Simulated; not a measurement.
# Charge state +1 of V_O in ThSiO4 (I4_1/amd), part 2 of 2

One charge state (+1) of a vacancy in ThSiO4 (I4_1/amd), run in a cell of 48 host atoms with 1 O taken out.

Plane-wave PAW DFT, r2SCAN; relaxation and single points of a defect supercell at fixed charge in a uniform background.

So far: Set-up; Geometry, r2SCAN.

### Step 3. Levels and charges at this geometry

Level of this step: plane-wave PAW DFT, r2SCAN; single point of a charged defect supercell on the structure relaxed with r2SCAN.

This run also reports how far each state near the gap is spread, and the spin density at the nuclei.

qp1_M1.point/input.yaml reads:

```yaml
crystal:
  checkpoint: "../qp1_M1.relax.run"
  host: checkpoint
total_charge: 1
basis:
  ecutwfc: 500
  xc_grid: 2
hamiltonian:
  xc: r2scan
kpoints:
  mp_grid: { grid: [1, 1, 1] }
magnetization:
  spin_polarized: true
  initial_magnetization: 1
  spin_locking: { lock_magnetization: hard }
scf:
  occupations: { method: fermi_dirac, width: 0.01 }
  max_iter: 60
output:
  forces: true
  eigenvalues: true
  charged_corrections:
    epsilon: [3.7, 3.7, 3.93]
    static_epsilon: [14.53, 14.53, 12.47]
    defect_position: [0.494476, 0.670693, 0.505524]
  eigenstates: { localisation: true }
  populations: true
  efg: {}
checkpoint:
  read: "../qp1_M1.relax.run"
  write: "../qp1_M1.point.run"
  compress: false
  write_wavefunctions: false
  write_every: 100000
```

Run with:

```bash
dft run input.yaml --threads 4 --pin off --max-ram 7536MiB --backend cpu --events-out ev --progress --plain --runs-dir out
```

Numbers of over 12 decimals in the logs are rounded to 6 here.

What it wrote:

```text
[...]
crystal.checkpoint: the structure is that of <dir>, a `relax` run, at its step 5: its result, under r2scan at a charge of 1 e; 47 atoms read, 0 with a starting moment; crystal.structure_sha256 for this input is
Th: projections on atomic orbitals take those of the free atom [Xe 4f14 5d10] 5f0 6s2 6p6 6d2 7s2, of charge +0.00 (hamiltonian.pseudopotentials.projection_atoms); [...]
Th: output.efg is read without spin–orbit coupling, which moves field gradients at and beside such atoms by some per cent and up to a factor of two; PAW files take it under magnetization.noncollinear and magnetization.spin_orbit
[...]
Crystal: 47 atoms, lattice volume = 647.190 Å³
Basis set: ecut = 500 eV, 16423 PW (Γ), exchange–correlation on 144×144×150 points (8 copies of the dense FFT grid, shifted against one another)
Bands: 204, of which v1, the nominal top of the filled ones, is band 157 counted from 1 (156 counted from 0)
Symmetry: 1 space group operations
[...]
k-points: 1
[...]
Stability of the state it starts from, as read at its close in the collinear treatment: not read, because the mixer in use, unlike msr1, does not test its closes by its own steps (another_mixer); its run was given moments
Starting moments: Σ|m| = 1 μB on 47 of 47 sites; this step starts from the density that it was given
[...]
SCF iter   2: F=-128792.039330 eV  HF=-128792.039330 eV  |F-HF|=8.27e-9  |Δ(HF+E_count)|=   5.81e-9  Δρ=8.37e-7 (↑8.37e-7 ↓8.36e-7)  dr2=1.44e-8  dr2_τ=1.98e-10  dr2_m=1.26e-13  M=1.000 μB ∫|m|=1.062 μB  ethr=7.53e-12  ⟨swp⟩=2.0  Hψ=729  notcnv=0
SCF 1 converged in 2 iterations: F = -128792.039330 eV  dr2 = 1.44e-8
[...]
this state was not tested for a lower state beside it, because the mixer in use, unlike msr1, does not test its closes by its own steps (another_mixer; see scf.mixing.algorithm and scf.lower_state_search)
SCF converged after 2 iterations
Magnetization: 1.0000 μB (157.0000 up, 156.0000 down)
Absolute magnetization: 1.0666 μB (∫|ρ↑−ρ↓|, with the PAW one-centre terms)
[...]
Per-site moments (μB) at R_I (Å): [(4.649875077848888e-6, 0.980174), (0.00189441, 0.969510), (4.601560041297494e-6, 0.980184), [... 44 left out ...]
Free energy (F): -128792.039330 eV
[...]
Internal energy: -128792.039330 eV  (E = F + TS)
E sigma→0 (E₀):  -128792.039330 eV
Fermi energy:    9.556115 (↑ 10.523793, ↓ 8.816218) eV
[...]
--- Forces (eV/Å), atoms counted from 1 ---
  atom   1  Th    -0.00280326     0.00046765    -0.00172871
  atom   2  Th     0.00385658     0.00021609    -0.00014782
  [... 1 atom left out ...]
  atom   4  Th    -0.00214101     0.00026314     0.00304736
  [... 1 atom left out ...]
  atom   6  Th     0.00168016    -0.00015347    -0.00469058
  [... 4 atoms left out ...]
  atom  11  Si     0.02130890     0.00006516     0.01071120
  [... 8 atoms left out ...]
  atom  20  O      0.00191192     0.00062512    -0.00124273
  [... 2 atoms left out ...]
  atom  23  O      0.00071059     0.00141160     0.00216332
  [... 1 atom left out ...]
  atom  25  O      0.00145262    -0.00009938    -0.00139380
  [... 4 atoms left out ...]
  atom  30  O     -0.00531194    -0.00032692     0.00390016
  [... 2 atoms left out ...]
  atom  33  O     -0.00508937    -0.00267527    -0.00376461
  [... 8 atoms left out ...]
  atom  42  O      0.00027723    -0.00012814     0.00310845
  [... 3 atoms left out ...]
  atom  46  O     -0.00460142     0.00360566    -0.00409299
  [... 1 atom left out ...]
  max |Σ_I F_I| component: 8.33e-4 eV/Å
--- PAW observables at the nuclei: V_zz in 10²¹ V/m², potentials from the cell's mean, atoms counted from 1 ---
  [... 6 lines on atoms farther from the defect left out ...]
  atom   4  Th V_zz =   +38.553343   η = 0.1779   by run symmetry: allowed
            electrostatic potential = -20413.353197 V   contact ρ = 31061914.507332 e/Å³   contact ρ_s (e/Å³): all electrons +1.426751, valence +1.419488
  [... 2 lines on atoms farther from the defect left out ...]
  atom   6  Th V_zz =   +65.886823   η = 0.4268   by run symmetry: allowed
[...]
atom  11  Si V_zz =    +3.979083   η = 0.6701   by run symmetry: allowed
[...]
atom  20  O  V_zz =    +4.415611   η = 0.0991   by run symmetry: allowed
[...]
atom  23  O  V_zz =    +4.698344   η = 0.3465   by run symmetry: allowed
[...]
atom  25  O  V_zz =    +4.415884   η = 0.0991   by run symmetry: allowed
[...]
atom  30  O  V_zz =    +5.424885   η = 0.5177   by run symmetry: allowed
[...]
atom  33  O  V_zz =    +5.148713   η = 0.2334   by run symmetry: allowed
[...]
atom  42  O  V_zz =    +5.342310   η = 0.2877   by run symmetry: allowed
[...]
atom  46  O  V_zz =    +5.148414   η = 0.2335   by run symmetry: allowed
[...]
F Makov-Payne    = n/a  (the rows are of the electrons' constant alone; dft place-levels tells what screens the charge)
[...]
--- Band table (eV) ---
[...]
--- Löwdin populations: 47 sites ---
  site symbol       q [e]    m [muB]
     0     Th     10.5890     0.0021
     1     Th     10.5870     0.0100
  [... 1 atom left out ...]
     3     Th     10.6490     0.1045
  [... 1 atom left out ...]
     5     Th     10.6164     0.1094
  [... 4 atoms left out ...]
    10     Si      2.5838     0.4770
  [... 8 atoms left out ...]
    19      O      6.6964     0.0053
  [... 2 atoms left out ...]
    22      O      6.6994     0.0038
  [... 1 atom left out ...]
    24      O      6.6964     0.0052
  [... 4 atoms left out ...]
    29      O      6.6776     0.0672
  [... 2 atoms left out ...]
    32      O      6.6817     0.0513
  [... 8 atoms left out ...]
    41      O      6.7000    -0.0003
  [... 3 atoms left out ...]
    45      O      6.6817     0.0514
  [... 1 atom left out ...]
  spilling = 0.007383 (of n_electrons = 313.000000)
```

Wall time 21 s (4 threads of Arm Neoverse V1, shared host); peak memory 1.5 GiB.

States next to the filling edge at the first k-point, on the run's own zero (eigenstates.tsv). The participation number counts the atoms that a state is spread over, of 47; bands count from 0.

```csv
spin,band,energy (eV),occupation,participation,largest share on,share
down,150,6.816,1.00,10.7,O21,0.13
down,151,6.818,1.00,15.7,O18,0.11
down,152,6.825,1.00,16.7,O36,0.10
down,153,6.988,1.00,11.0,O22,0.11
down,154,7.060,1.00,10.2,O43,0.11
down,155,7.064,1.00,28.5,O42,0.05
down,156,10.563,0.00,5.5,Si11,0.38
down,157,12.681,0.00,5.4,Th6,0.35
down,158,12.734,0.00,4.5,Th6,0.40
down,159,12.836,0.00,12.7,Th4,0.14
down,160,12.919,0.00,6.1,Th6,0.32
up,151,6.812,1.00,15.8,O17,0.11
up,152,6.820,1.00,17.1,O36,0.10
up,153,6.986,1.00,11.0,O22,0.11
up,154,7.059,1.00,28.1,O43,0.05
up,155,7.060,1.00,10.8,O41,0.11
up,156,8.549,1.00,4.4,Si11,0.44
up,157,12.499,0.00,4.6,Th6,0.40
up,158,12.657,0.00,5.0,Th6,0.36
up,159,12.811,0.00,13.2,Th2,0.15
up,160,12.879,0.00,5.4,Th6,0.34
up,161,12.931,0.00,7.7,Th2,0.23
```

Under r2SCAN at the zone centre alone, the highest filled state is spin up, spread over 4 of 47 atoms, and the lowest empty one, 2.01 eV above it, is spin down, spread over 5 of 47 atoms.

Valence electrons by atom (Löwdin), nearest atoms first, with the excess over far atoms of the same element, which can also hold differences between inequivalent host sites (the log counts sites from 0):

| atom | distance from the centre (Å) | electrons | excess |
| --- | --- | --- | --- |
| Si11 | 1.73 | 2.584 | 0.318 |
| Th6 | 2.44 | 10.616 | 0.033 |
| O30 | 2.49 | 6.678 | -0.013 |
| Th4 | 2.56 | 10.649 | 0.066 |
| O46 | 2.77 | 6.682 | -0.009 |
| O33 | 2.77 | 6.682 | -0.009 |
| O42 | 2.79 | 6.700 | 0.010 |
| O25 | 2.99 | 6.696 | 0.006 |

The largest moments in the atoms' spheres: O30 0.06, Si11 0.05, O46 0.05, O33 0.05, Th4 0.02, Th6 0.01 μB.

Contact couplings A = (2/3) μ0 ge μB gN μN ρs / (2S h), for each element's most abundant magnetic isotope:

| atom | isotope | distance from the centre (Å) | contact spin density (e/Å³) | A (MHz) |
| --- | --- | --- | --- | --- |
| Si11 | 29Si | 1.73 | 3.85 | -506.8 |
| Th6 | 229Th | 2.44 | 3.28 | 70.0 |
| O30 | 17O | 2.49 | 0.500 | -44.9 |
| O46 | 17O | 2.77 | 0.446 | -40.0 |
| O33 | 17O | 2.77 | 0.445 | -40.0 |
| Th8 | 229Th | 4.91 | 1.85 | 39.4 |
| Th4 | 229Th | 2.56 | 1.43 | 30.5 |
| Th2 | 229Th | 4.41 | 0.810 | 17.3 |
| Th5 | 229Th | 4.63 | 0.444 | 9.5 |
| Th7 | 229Th | 4.62 | 0.444 | 9.5 |

### Step 4. One more run at this charge

The same structure is run with another model, to see what that does to the forces and levels; the change is named below.

qp1_M1.try0/input.yaml reads:

```yaml
crystal:
  lattice:
    - [0.0, 7.1510808, 6.32788524]
    - [7.1510808, 0.0, 6.32788524]
    - [7.1510808, 7.1510808, 0.0]
  atoms:
    - { symbol: Th, position: [-0.00302988, 0.00058132, 0.50116289] }
    - { symbol: Th, position: [0.24842711, 0.24889974, 0.75067839] }
[... 1 atom line left out ...]
    - { symbol: Th, position: [0.76027197, 0.74998394, 0.23882854] }
[... 1 atom line left out ...]
    - { symbol: Th, position: [0.37105127, 0.88108069, 0.62810762] }
[... 4 atom lines left out ...]
    - { symbol: Si, position: [0.50159622, 0.49072455, 0.49750855] }
[... 8 atom lines left out ...]
    - { symbol: O, position: [0.12812108, 0.79194351, 0.6967821] }
[... 2 atom lines left out ...]
    - { symbol: O, position: [0.85975707, 0.5494055, 0.45740731] }
[... 1 atom line left out ...]
    - { symbol: O, position: [0.30233611, 0.61773667, 0.87105018] }
    - { symbol: O, position: [0.54166739, 0.86750469, 0.13937252] }
[... 3 atom lines left out ...]
    - { symbol: O, position: [0.67154207, 0.49994346, 0.3275676] }
[... 2 atom lines left out ...]
    - { symbol: O, position: [0.32967342, 0.50334569, 0.4924692] }
    - { symbol: O, position: [0.57657761, 0.7569662, 0.74535227] }
[... 7 atom lines left out ...]
    - { symbol: O, position: [0.62721658, 0.94753213, 0.37193777] }
[... 3 atom lines left out ...]
    - { symbol: O, position: [0.50665203, 0.32636905, 0.66941551] }
    - { symbol: O, position: [0.75389651, 0.57823328, 0.92234644] }
  host:
    repeats: [1, 1, 1]
    atoms:
      - { symbol: Th, position: [0.0, 0.0, 0.5] }
      - { symbol: Th, position: [0.25, 0.25, 0.75] }
      # ... 46 more atoms of the perfect host
total_charge: 1
basis:
  ecutwfc: 500
  xc_grid: 2
hamiltonian:
  xc: pbesol
kpoints:
  mp_grid: { grid: [1, 1, 1] }
magnetization:
  spin_polarized: true
  initial_magnetization: 1
  spin_locking: { lock_magnetization: hard }
scf:
  occupations: { method: tetrahedron }
  eigensolver: { kind: davidson }
  max_iter: 60
output:
  forces: true
  eigenvalues: true
  charged_corrections:
    epsilon: [3.7, 3.7, 3.93]
    static_epsilon: [14.53, 14.53, 12.47]
    defect_position: [0.494476, 0.670693, 0.505524]
```

What it wrote:

```text
[...]
Warning: scf.occupations.method: one k-point leaves the tetrahedra no width, so the bands are filled by fermi_dirac at 0.0002 eV. [...]
Warning: where an SCF of this run starts from atoms to list the orders of its open shells, Th (sites 0, 1, 2, 3, 4, 5, 6, 7, from 0) starts with 0.37 μB on its 5f shell, in the place of the 0.02 μB that the deck gives it: an open f shell starts with all that [...]
[...]
Crystal: 47 atoms, lattice volume = 647.190 Å³
Basis set: ecut = 500 eV, 16423 PW (Γ), exchange–correlation on 144×144×150 points (8 copies of the dense FFT grid, shifted against one another)
Bands: 204, of which v1, the nominal top of the filled ones, is band 157 counted from 1 (156 counted from 0)
Symmetry: 1 space group operations
[...]
k-points: 1
[...]
Starting moments: Σ|m| = 1 μB on 47 of 47 sites
[...]
SCF iter  12: F=-126895.456840 eV  HF=-126895.456840 eV  |F-HF|=9.14e-9  |Δ(HF+E_count)|=   1.90e-7  Δρ=1.03e-6 (↑1.03e-6 ↓1.03e-6)  dr2=3.34e-8  dr2_m=3.85e-11  M=1.000 μB ∫|m|=1.039 μB  ethr=4.73e-11  ⟨swp⟩=5.0  Hψ=1027  notcnv=0
SCF 1 converged in 12 iterations: F = -126895.456840 eV  dr2 = 3.34e-8
  Residual-converged pass: ⟨swp⟩=3.0  Hψ=763  notcnv=0  max |occ|·‖R‖ = 6.6e-6 eV (tolerance 6.7e-6 eV)  dr2=3.78e-8  dr2_m=4.39e-11  dr2_onsite=1.52e-9  max |Δocc| = 0.0e0
[...]
SCF converged after 12 iterations
Stability checked in part: among states of this total moment the steps that led to this state did not find it unstable. No probe was made; neither looks for a lower state of another moment (fixed_total_moment; see scf.lower_state_search)
Magnetization: 1.0000 μB (157.0000 up, 156.0000 down)
Absolute magnetization: 1.0421 μB (∫|ρ↑−ρ↓|, with the PAW one-centre terms)
[...]
Per-site moments (μB) at R_I (Å): [(5.1592488139584204e-5, 0.980174), (0.0025087, 0.969510), (5.1536454861077226e-5, 0.980184), [... 44 left out ...]
Free energy (F): -126895.456840 eV
[...]
Internal energy: -126895.456840 eV  (E = F + TS)
E sigma→0 (E₀):  -126895.456840 eV
Fermi energy:    9.487202 (↑ 10.460369, ↓ 8.736928) eV
[...]
--- Forces (eV/Å), atoms counted from 1 ---
  atom   1  Th    -0.01610745     0.00627530     0.00033471
  atom   2  Th     0.00162300     0.00028936    -0.02591210
  [... 1 atom left out ...]
  atom   4  Th    -0.02116160     0.00031262     0.11819249
  [... 1 atom left out ...]
  atom   6  Th     0.13981157    -0.00017580     0.03868794
  [... 4 atoms left out ...]
  atom  11  Si     0.15559444     0.00003654     0.12613349
  [... 8 atoms left out ...]
  atom  20  O      0.00692432    -0.31246343     0.33676905
  [... 2 atoms left out ...]
  atom  23  O     -0.00754340    -0.32689019     0.32947182
  [... 1 atom left out ...]
  atom  25  O      0.00656536     0.31293783     0.33660351
  [... 4 atoms left out ...]
  atom  30  O     -0.26604141    -0.00023946     0.36413594
  [... 2 atoms left out ...]
  atom  33  O      0.02950976    -0.32682514    -0.32190983
  [... 8 atoms left out ...]
  atom  42  O     -0.28629291    -0.00003518    -0.31554279
  [... 3 atoms left out ...]
  atom  46  O      0.02980099     0.32765739    -0.32215376
  [... 1 atom left out ...]
  max |Σ_I F_I| component: 3.53e-5 eV/Å
[...]
--- Band table (eV) ---
[...]
```

Elapsed: 28 s, on 4 threads; peak memory 1.4 GiB; 99 s of CPU time.

The change under test: scf.occupations.method = "tetrahedron" (was "fixed"), scf.eigensolver.kind = "davidson" and hamiltonian.xc = "pbesol" (was "r2scan"). Keys that steer the run, such as step limits, occupations and the start, can differ too, as the input shows.

With another functional, other potentials or another cell content the total energies don't compare. The largest force component is 0.364 eV/Å, against 0.021 at the end of the first run.

From the caveats of place-levels on the r2SCAN run of this state at the zone centre alone, each cut to its opening words:

- charge +1 (1 μB): its only k-point is the zone centre, where a defect's energies can be off by tenths of an eV or more
- charge +1 (1 μB): the far atoms show a dipole or second moment of the defect's charge, for which the correction takes or leaves out 1.937 eV: further moments aren't read, and [...]
- charge +1 (1 μB): its displacements don't fall off away from the defect: farther atoms stand 0.022 Å off the host's places
- charge +1 (1 μB): flagged: stability check not made

Forces of up to 0.49 eV/Å remain, so this geometry is not at rest at this level.

### Step 5. Results

| Property | Result |
| --- | --- |
| charge | +1 |
| total moment | 1.00 μB, locked in the input |
| energy gained in the first finished relaxation of this state as set up | 3.49 eV, from the randomly displaced start |
| largest displacement from the ideal sites | 0.10 Å |
| atoms nearest to the centre | Si 1.73, Th 2.44, O 2.49, Th 2.56, O 2.77, O 2.77, O 2.79 Å |
| correction by place-levels, image charge and alignment (r2SCAN) | 0.12 eV |
| highest filled state at the first k-point | spin up, spread over 4 of 47 atoms |
| lowest empty state at the first k-point | 2.01 eV above it, spin down, spread over 5 of 47 atoms |
| largest contact hyperfine coupling | -507 MHz (29Si, Si11) |

In words: At charge +1 the cell relaxes by 3.49 eV from its start (a figure that depends in part on that start) in its first finished relaxation; after the last one (r2SCAN) atoms stand up to 0.10 Å from the ideal sites; at the first k-point the highest filled state is spread over 4 of 47 atoms and the lowest empty one lies 2.01 eV above it. place-levels (r2SCAN) holds charge +1 at 1 μB, and puts (+2/+1) at 1.63 eV and (+1/0) at 2.34 eV above the valence top, with a gap of 5.62 eV. The energy fell by 3.491 eV from the randomly displaced start; against the sites as typed, Th4 ends farthest off, by 0.10 Å, once the mean shift is taken out. Against a neutral run at the same places, place-levels reads the difference in charge as narrow (0.88 Å where it is widest against the cell, wide from 1.37 Å); the carrier so read can be that of either run. What this leaves open: sampling at the zone centre alone can move energies of charged and open-shell states by tenths of an eV or more in cells of this size; r2SCAN makes the gap too small and tends to spread out bound carriers; spin–orbit coupling, which can matter with heavy atoms, is left out.

[Logs are printed without paths, hosts, clocks, repeated set-up lines and the standing remarks that a program may print on its own settings, such as how far it seeks lower states.]

[Hosts, paths, dates, database ids (printed as entryN), source tags and the programs' standing remarks are cut or masked in the printed files.]

[A defect's name tells the site on which it was built; relaxed atoms can leave that site.]

[For some hosts the program warned that the k-mesh of the response run may be too coarse for force constants and the static dielectric constant; such warnings are not shown here.]
